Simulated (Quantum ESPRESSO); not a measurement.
**Magnetic state of V4GaS8 from several starts**

A self-consistent run ends on one state, which hangs on the start. Several orders of V4GaS8 are started in Quantum ESPRESSO and their energies compared.

Method: PBE with U = 3.2 eV on V d (ortho-atomic projectors); plane waves with GBRV 1.5 PBE potentials, no spin-orbit coupling, in Quantum ESPRESSO 7.5.

## Step 1: Set-up

The structure is trigonal, space group R3m (No. 160). The conventional cell has a = 6.799 Å, b = 6.799 Å, c = 16.782 Å, α = 90.00°, β = 90.00°, γ = 120.00°. Nearest to V lie 6 S at 2.25 to 2.52 Å. Nearest to V lie 6 S at 2.27 to 2.50 Å. Nearest to Ga lie 4 S at 2.30 to 2.32 Å. S has 1 Ga at 2.32 Å and 3 V at 2.51 Å nearest. S has 1 Ga at 2.30 Å and 3 V at 2.50 to 2.52 Å nearest. Nearest to S lie 3 V at 2.25 to 2.27 Å. Farther neighbours and most contacts between anions are not listed.

The cell comes from the Crystallography Open Database.

## Step 2: Run 1 (ferro ++++)

The signs are those of the starting moments on the seeded atoms, the atoms that are given a moment.

pw.in

```
&CONTROL
  calculation = 'scf'
  prefix = 'pwscf'
  outdir = './tmp'
  pseudo_dir = './pseudo'
  disk_io = 'nowf'
/
&SYSTEM
  ibrav = 0
  celldm(1) = 8
  nat = 13
  ntyp = 3
  ecutwfc = 40
  ecutrho = 280
  nbnd = 80
  occupations = 'smearing'
  smearing = 'fd'
  degauss = 0.00367493
  nspin = 2
  starting_magnetization(1) = 0.1538
  starting_magnetization(2) = 0
  starting_magnetization(3) = 0
/
&ELECTRONS
  conv_thr = 2.6d-08
  electron_maxstep = 150
  mixing_beta = 0.3
/
ATOMIC_SPECIES
V      50.9415 v_pbe_v1.4.uspp.F.UPF
Ga     69.7230 ga_pbe_v1.4.uspp.F.UPF
S      32.0600 s_pbe_v1.4.uspp.F.UPF
CELL_PARAMETERS alat
   0.8030154950832    0.4636212122473    1.3213909926446
  -0.8030154950832    0.4636212122473    1.3213909926446
   0.0000000000000   -0.9272424244946    1.3213909926446
ATOMIC_POSITIONS crystal
V       0.3944000000    0.3944000000    0.8115000000
V       0.8115000000    0.3944000000    0.3944000000
V       0.3944000000    0.8115000000    0.3944000000
V       0.3903000000    0.3903000000    0.3903000000
Ga      0.0000000000    0.0000000000    0.0000000000
S       0.1384000000    0.1384000000    0.1384000000
S       0.1344000000    0.1344000000    0.5863000000
S       0.5863000000    0.1344000000    0.1344000000
S       0.1344000000    0.5863000000    0.1344000000
S       0.6245000000    0.6245000000    0.1187000000
S       0.1187000000    0.6245000000    0.6245000000
S       0.6245000000    0.1187000000    0.6245000000
S       0.6285000000    0.6285000000    0.6285000000
K_POINTS automatic
6 6 6 0 0 0
HUBBARD {ortho-atomic}
U V-3d 3.2000
```

Run with:

```sh
> OMP_NUM_THREADS=1 mpirun -n 8 pw.x -nk 8 -in pw.in > pw.out
```

The log of the run:

```text
Program PWSCF v.7.5 starts

     Message from routine setup:
     using ibrav=0 with symmetry is DISCOURAGED, use correct ibrav instead

     K-points division:     npool     =       8
     Subspace diagonalization in iterative solution of the eigenvalue problem:

     G-vector sticks info
     --------------------
     sticks:   dense  smooth     PW     G-vecs:    dense   smooth      PW
     Sum        3221    1817    525               119757    51571    8021

     Using Slab Decomposition

     bravais-lattice index     =            0
     lattice parameter (alat)  =       8.0000  a.u.
     unit-cell volume          =    1511.2621 (a.u.)^3
     number of atoms/cell      =           13
     number of atomic types    =            3
     number of electrons       =       119.00
     number of Kohn-Sham states=           80
     kinetic-energy cutoff     =      40.0000  Ry
     charge density cutoff     =     280.0000  Ry
     scf convergence threshold =      2.6E-08
     mixing beta               =       0.3000
     number of iterations used =            8  plain     mixing
     Exchange-correlation=  SLA  PW   PBX  PBC
                           (   1   4   3   4   0   0   0)
     Hubbard projectors: ortho-atomic
     Hubbard parameters of DFT+U (Dudarev formulation) in eV:
     U(V-3d) =  3.2000

     Internal variables: lda_plus_u =T, lda_plus_u_kind = 0

     Internal variables: orbital_resolved =F, hub_pot_fix =F, apply_U = F

     celldm(1)=   8.000000  celldm(2)=   0.000000  celldm(3)=   0.000000
     celldm(4)=   0.000000  celldm(5)=   0.000000  celldm(6)=   0.000000

     crystal axes: (cart. coord. in units of alat)
               a(1) = (   0.803015   0.463621   1.321391 )
               a(2) = (  -0.803015   0.463621   1.321391 )
               a(3) = (   0.000000  -0.927242   1.321391 )

     reciprocal axes: (cart. coord. in units 2 pi/alat)
               b(1) = (  0.622653  0.359489  0.252259 )
               b(2) = ( -0.622653  0.359489  0.252259 )
               b(3) = (  0.000000 -0.718978  0.252259 )

     PseudoPot. # 1 for V  read from file:
     v_pbe_v1.4.uspp.F.UPF
     Pseudo is Ultrasoft + core correction, Zval = 13.0
     Generated by new atomic code, or converted to UPF format
     Using radial grid of  853 points,  6 beta functions with:
                l(1) =   0
                l(2) =   0
                l(3) =   1
                l(4) =   1
                l(5) =   2
                l(6) =   2
     Q(r) pseudized with  8 coefficients,  rinner =    1.100   1.100   1.100
                                                       1.100   1.100

     PseudoPot. # 2 for Ga read from file:
     ga_pbe_v1.4.uspp.F.UPF
     Pseudo is Ultrasoft + core correction, Zval = 19.0
     Generated by new atomic code, or converted to UPF format
     Using radial grid of  871 points,  6 beta functions with:
                l(1) =   0
                l(2) =   0
                l(3) =   1
                l(4) =   1
                l(5) =   2
                l(6) =   2
     Q(r) pseudized with  8 coefficients,  rinner =    1.250   1.250   1.250
                                                       1.250   1.250

     PseudoPot. # 3 for S  read from file:
     s_pbe_v1.4.uspp.F.UPF
     Pseudo is Ultrasoft + core correction, Zval =  6.0
     Generated by new atomic code, or converted to UPF format
     Using radial grid of  907 points,  6 beta functions with:
                l(1) =   0
                l(2) =   0
                l(3) =   1
                l(4) =   1
                l(5) =   2
                l(6) =   2
     Q(r) pseudized with  8 coefficients,  rinner =    1.300   1.300   1.300
                                                       1.300   1.300

     atomic species   valence    mass     pseudopotential
     V                13.00    50.94150     V ( 1.00)
     Ga               19.00    69.72300     Ga( 1.00)
     S                 6.00    32.06000     S ( 1.00)

     Starting magnetic structure
     atomic species   magnetization
     V               0.154
     Ga              0.000
     S               0.000

      6 Sym. Ops. (no inversion) found

   Cartesian axes

     site n.     atom                  positions (alat units)
         1        V      tau(   1) = (  -0.0000000  -0.3867528   2.1146220  )
         2        V      tau(   2) = (   0.3349378   0.1933764   2.1146220  )
         3        V      tau(   3) = (  -0.3349378   0.1933764   2.1146220  )
         4        V      tau(   4) = (   0.0000000   0.0000000   1.5472167  )
         5        Ga     tau(   5) = (   0.0000000   0.0000000   0.0000000  )
         6        S      tau(   6) = (   0.0000000   0.0000000   0.5486415  )
         7        S      tau(   7) = (   0.0000000  -0.4190209   1.1299214  )
         8        S      tau(   8) = (   0.3628827   0.2095104   1.1299214  )
         9        S      tau(   9) = (  -0.3628827   0.2095104   1.1299214  )
        10        S      tau(  10) = (   0.0000000   0.4689992   1.8072665  )
        11        S      tau(  11) = (  -0.4061652  -0.2344996   1.8072665  )
        12        S      tau(  12) = (   0.4061652  -0.2344996   1.8072665  )
        13        S      tau(  13) = (   0.0000000   0.0000000   2.4914827  )

     number of k points=    32  Fermi-Dirac smearing, width (Ry)=  0.0037
                       cart. coord. in units 2pi/alat
        k(    1) = (   0.0000000   0.0000000   0.0000000), wk =   0.0046296
        k(    2) = (   0.0000000  -0.1198296   0.0420432), wk =   0.0277778
        k(    3) = (   0.0000000  -0.2396592   0.0840865), wk =   0.0277778
        k(    4) = (   0.0000000   0.3594889  -0.1261297), wk =   0.0138889
        k(    5) = (  -0.1037755  -0.0599148   0.0840865), wk =   0.0277778
        [... 27 further k-points ...]

     Dense  grid:   119757 G-vectors     FFT dimensions: (  72,  72,  72)

     Smooth grid:    51571 G-vectors     FFT dimensions: (  54,  54,  54)

     Check: negative core charge=   -0.000001
     Generating pointlists ...
     new r_m :   0.2193 (alat units)  1.7543 (a.u.) for type    1
     new r_m :   0.2240 (alat units)  1.7922 (a.u.) for type    2
     new r_m :   0.2193 (alat units)  1.7543 (a.u.) for type    3

     Initial potential from superposition of free atoms

     starting charge     117.9948, renormalised to     119.0000

     negative rho (up, down):  1.215E-03 8.743E-04

     STARTING HUBBARD OCCUPATIONS:

     =================== HUBBARD OCCUPATIONS ===================
     ------------------------ ATOM    1 ------------------------
     Tr[ns(  1)] (up, down, total) =   3.00000  0.00000  3.00000
     Atomic magnetic moment for atom   1 =   3.00000
     [... lines left out ...]
     ------------------------ ATOM    2 ------------------------
     Tr[ns(  2)] (up, down, total) =   3.00000  0.00000  3.00000
     Atomic magnetic moment for atom   2 =   3.00000
     [... lines left out ...]
     ------------------------ ATOM    3 ------------------------
     Tr[ns(  3)] (up, down, total) =   3.00000  0.00000  3.00000
     Atomic magnetic moment for atom   3 =   3.00000
     [... lines left out ...]
     ------------------------ ATOM    4 ------------------------
     Tr[ns(  4)] (up, down, total) =   3.00000  0.00000  3.00000
     Atomic magnetic moment for atom   4 =   3.00000
     [... lines left out ...]
     Number of occupied Hubbard levels =   12.0000

     Atomic wfc used for Hubbard projectors are orthogonalized

     Starting wfcs are   84 randomized atomic wfcs

     Self-consistent Calculation

     iteration #  1     ecut=    40.00 Ry     beta= 0.30
     Davidson diagonalization with overlap
     ethr =  1.00E-02,  avg # of iterations =  3.3

     =================== HUBBARD OCCUPATIONS ===================
     ------------------------ ATOM    1 ------------------------
     Tr[ns(  1)] (up, down, total) =   2.53395  0.62994  3.16389
     Atomic magnetic moment for atom   1 =   1.90401
     [... lines left out ...]
     ------------------------ ATOM    2 ------------------------
     Tr[ns(  2)] (up, down, total) =   2.53395  0.62994  3.16389
     Atomic magnetic moment for atom   2 =   1.90401
     [... lines left out ...]
     ------------------------ ATOM    3 ------------------------
     Tr[ns(  3)] (up, down, total) =   2.53395  0.62994  3.16389
     Atomic magnetic moment for atom   3 =   1.90401
     [... lines left out ...]
     ------------------------ ATOM    4 ------------------------
     Tr[ns(  4)] (up, down, total) =   2.57219  0.61755  3.18974
     Atomic magnetic moment for atom   4 =   1.95464
     [... lines left out ...]
     Number of occupied Hubbard levels =   12.6814

     negative rho (up, down):  7.598E-04 2.603E-03

     total energy              =   -1187.92727521 Ry
     estimated scf accuracy    <       1.64190889 Ry

     total magnetization       =     6.54 Bohr mag/cell
     absolute magnetization    =     8.33 Bohr mag/cell

     iteration #  2     ecut=    40.00 Ry     beta= 0.30
     Davidson diagonalization with overlap
     ethr =  1.38E-03,  avg # of iterations =  2.1

     negative rho (up, down):  2.922E-04 3.140E-03

     total energy              =   -1188.18468441 Ry
     estimated scf accuracy    <       1.26231877 Ry

     total magnetization       =     6.98 Bohr mag/cell
     absolute magnetization    =    10.08 Bohr mag/cell

     iteration #  3     ecut=    40.00 Ry     beta= 0.30
     Davidson diagonalization with overlap
     ethr =  1.06E-03,  avg # of iterations =  1.1

     negative rho (up, down):  1.708E-04 5.484E-03

     total energy              =   -1188.34612834 Ry
     estimated scf accuracy    <       0.11236202 Ry

     total magnetization       =     6.78 Bohr mag/cell
     absolute magnetization    =     9.05 Bohr mag/cell

     [... further iterations left out ...]

     iteration # 15     ecut=    40.00 Ry     beta= 0.30
     Davidson diagonalization with overlap
     ethr =  5.25E-10,  avg # of iterations =  3.0

     negative rho (up, down):  0.000E+00 9.049E-03

     total energy              =   -1188.39295714 Ry
     estimated scf accuracy    <       0.00000025 Ry

     total magnetization       =     6.99 Bohr mag/cell
     absolute magnetization    =     9.97 Bohr mag/cell

     iteration # 16     ecut=    40.00 Ry     beta= 0.30
     Davidson diagonalization with overlap
     ethr =  2.11E-10,  avg # of iterations =  2.0

     negative rho (up, down):  0.000E+00 9.049E-03

     total energy              =   -1188.39295735 Ry
     estimated scf accuracy    <       0.00000011 Ry

     total magnetization       =     6.99 Bohr mag/cell
     absolute magnetization    =     9.97 Bohr mag/cell

     iteration # 17     ecut=    40.00 Ry     beta= 0.30
     Davidson diagonalization with overlap
     ethr =  8.88E-11,  avg # of iterations =  2.0

     negative rho (up, down):  0.000E+00 9.048E-03

     total energy              =   -1188.39295740 Ry
     estimated scf accuracy    <       0.00000005 Ry

     total magnetization       =     6.99 Bohr mag/cell
     absolute magnetization    =     9.97 Bohr mag/cell

     iteration # 18     ecut=    40.00 Ry     beta= 0.30
     Davidson diagonalization with overlap
     ethr =  4.03E-11,  avg # of iterations =  2.0

     negative rho (up, down):  0.000E+00 9.047E-03

     Magnetic moment per site  (integrated on atomic sphere of radius R)
     atom   1 (R=0.219)  charge= 10.4948  magn=  1.6330
     atom   2 (R=0.219)  charge= 10.4948  magn=  1.6330
     atom   3 (R=0.219)  charge= 10.4948  magn=  1.6330
     atom   4 (R=0.219)  charge= 10.5050  magn=  1.7206
     atom   5 (R=0.224)  charge= 16.7297  magn=  0.0129
     atom   6 (R=0.219)  charge=  3.6911  magn= -0.1031
     atom   7 (R=0.219)  charge=  3.6974  magn= -0.0975
     atom   8 (R=0.219)  charge=  3.6974  magn= -0.0975
     atom   9 (R=0.219)  charge=  3.6974  magn= -0.0975
     atom  10 (R=0.219)  charge=  3.7500  magn= -0.1647
     atom  11 (R=0.219)  charge=  3.7500  magn= -0.1647
     atom  12 (R=0.219)  charge=  3.7500  magn= -0.1647
     atom  13 (R=0.219)  charge=  3.7257  magn= -0.1728

     End of self-consistent calculation

     =================== HUBBARD OCCUPATIONS ===================
     ------------------------ ATOM    1 ------------------------
     Tr[ns(  1)] (up, down, total) =   2.93887  0.82183  3.76070
     Atomic magnetic moment for atom   1 =   2.11705
     [... lines left out ...]
     ------------------------ ATOM    2 ------------------------
     Tr[ns(  2)] (up, down, total) =   2.93887  0.82183  3.76070
     Atomic magnetic moment for atom   2 =   2.11705
     [... lines left out ...]
     ------------------------ ATOM    3 ------------------------
     Tr[ns(  3)] (up, down, total) =   2.93887  0.82183  3.76070
     Atomic magnetic moment for atom   3 =   2.11705
     [... lines left out ...]
     ------------------------ ATOM    4 ------------------------
     Tr[ns(  4)] (up, down, total) =   2.99816  0.76811  3.76626
     Atomic magnetic moment for atom   4 =   2.23005
     [... lines left out ...]
     Number of occupied Hubbard levels =   15.0484

     [... lines left out ...]
     the Fermi energy is     9.6699 ev

!    total energy              =   -1188.39295743 Ry
     estimated scf accuracy    <       0.00000002 Ry
     smearing contrib. (-TS)   =      -0.00457320 Ry
     internal energy E=F+TS    =   -1188.38838423 Ry

     The total energy is F=E-TS. E is the sum of the following terms:
     one-electron contribution =    -777.17486274 Ry
     hartree contribution      =     435.08993577 Ry
     xc contribution           =    -195.55220096 Ry
     ewald contribution        =    -651.54250358 Ry
     Hubbard energy            =       0.79124728 Ry

     total magnetization       =     6.99 Bohr mag/cell
     absolute magnetization    =     9.97 Bohr mag/cell

     convergence has been achieved in  18 iterations

=------------------------------------------------------------------------------=
   JOB DONE.
=------------------------------------------------------------------------------=
```

The job ended after 3.4 min (8 MPI ranks of Arm Neoverse V2, shared host; peak memory 2.3 GiB).

Spin moment in the atom's sphere by atom:

```
atom  spin moment in the atom's sphere (μB)
  V1                                   1.63
  V2                                   1.63
  V3                                   1.63
  V4                                   1.72
 Ga5                                   0.01
  S6                                  -0.10
  S7                                  -0.10
  S8                                  -0.10
  S9                                  -0.10
 S10                                  -0.16
 S11                                  -0.16
 S12                                  -0.16
 S13                                  -0.17
```

Read from the output:

```yaml
smearing_term_ts: 0.06222 eV
magnetization: 6.993 μB
absolute_magnetization: 9.972 μB
final_state: ferromagnetic
```

## Step 3: Start 2: antiferro ++−−

pw.in, as its differences from that of step 2:

```diff
@@ -11,6 +11,6 @@
   nat = 13
-  ntyp = 3
+  ntyp = 4
   ecutwfc = 40
   ecutrho = 280
-  nbnd = 80
+  nbnd = 76
   occupations = 'smearing'
@@ -20,4 +20,5 @@
   starting_magnetization(1) = 0.1538
-  starting_magnetization(2) = 0
+  starting_magnetization(2) = -0.1538
   starting_magnetization(3) = 0
+  starting_magnetization(4) = 0
 /
@@ -29,3 +30,4 @@
 ATOMIC_SPECIES
-V      50.9415 v_pbe_v1.4.uspp.F.UPF
+V1     50.9415 v_pbe_v1.4.uspp.F.UPF
+V2     50.9415 v_pbe_v1.4.uspp.F.UPF
 Ga     69.7230 ga_pbe_v1.4.uspp.F.UPF
@@ -37,6 +39,6 @@
 ATOMIC_POSITIONS crystal
-V       0.3944000000    0.3944000000    0.8115000000
-V       0.8115000000    0.3944000000    0.3944000000
-V       0.3944000000    0.8115000000    0.3944000000
-V       0.3903000000    0.3903000000    0.3903000000
+V1      0.3944000000    0.3944000000    0.8115000000
+V1      0.8115000000    0.3944000000    0.3944000000
+V2      0.3944000000    0.8115000000    0.3944000000
+V2      0.3903000000    0.3903000000    0.3903000000
 Ga      0.0000000000    0.0000000000    0.0000000000
@@ -53,2 +55,3 @@
 HUBBARD {ortho-atomic}
-U V-3d 3.2000
+U V1-3d 3.2000
+U V2-3d 3.2000
```

The log of the run:

```text
     [... lines left out ...]
Program PWSCF v.7.5 starts
     [... lines left out ...]
     number of atoms/cell      =           13
     [... lines left out ...]
     number of electrons       =       119.00
     number of Kohn-Sham states=           76
     kinetic-energy cutoff     =      40.0000  Ry
     charge density cutoff     =     280.0000  Ry
     scf convergence threshold =      2.6E-08
     [... lines left out ...]
      2 Sym. Ops. (no inversion) found
     [... lines left out ...]
     number of k points=    68  Fermi-Dirac smearing, width (Ry)=  0.0037
     [... lines left out ...]
     iteration # 67     ecut=    40.00 Ry     beta= 0.30
     [... lines left out ...]
[key lines of the parts left out:]
total energy              =   -1188.34739507 Ry
total magnetization       =    -0.63 Bohr mag/cell
```

Run time: 23 min. Hardware: 8 MPI ranks; peak memory 3.1 GiB.

Residual by cycle:

cycle, log10 residual and a bar from the least value:
```
        1        1.4 ##############################
        7       -0.8 ##################
       13       -1.8 #############
       19       -2.3 ##########
       25       -3.1 ######
       31       -3.1 ######
       36       -3.1 ######
       42       -3.1 ######
       48       -2.9 #######
       54       -3.9 #
       60       -4.2 
       66       -4.2
```

The run was cut off at its time limit.

After 66 cycles the residual stands at 6.2e-5.

(Continued in part 2 of 2.)

[Logs and program files are shortened in this print: banners, set-up blocks, solver, clock and traceback lines can be left out without a mark of their own.]

[Logs are printed without paths, hosts, clocks, repeated set-up lines and the standing remarks that a program may print on its own settings, such as how far it seeks lower states.]

[Hosts, paths, dates, database ids (printed as entryN), source tags and the programs' standing remarks are cut or masked in the printed files.]

[Where a cell is said to come from a database of computed structures, the database is the Materials Project.]
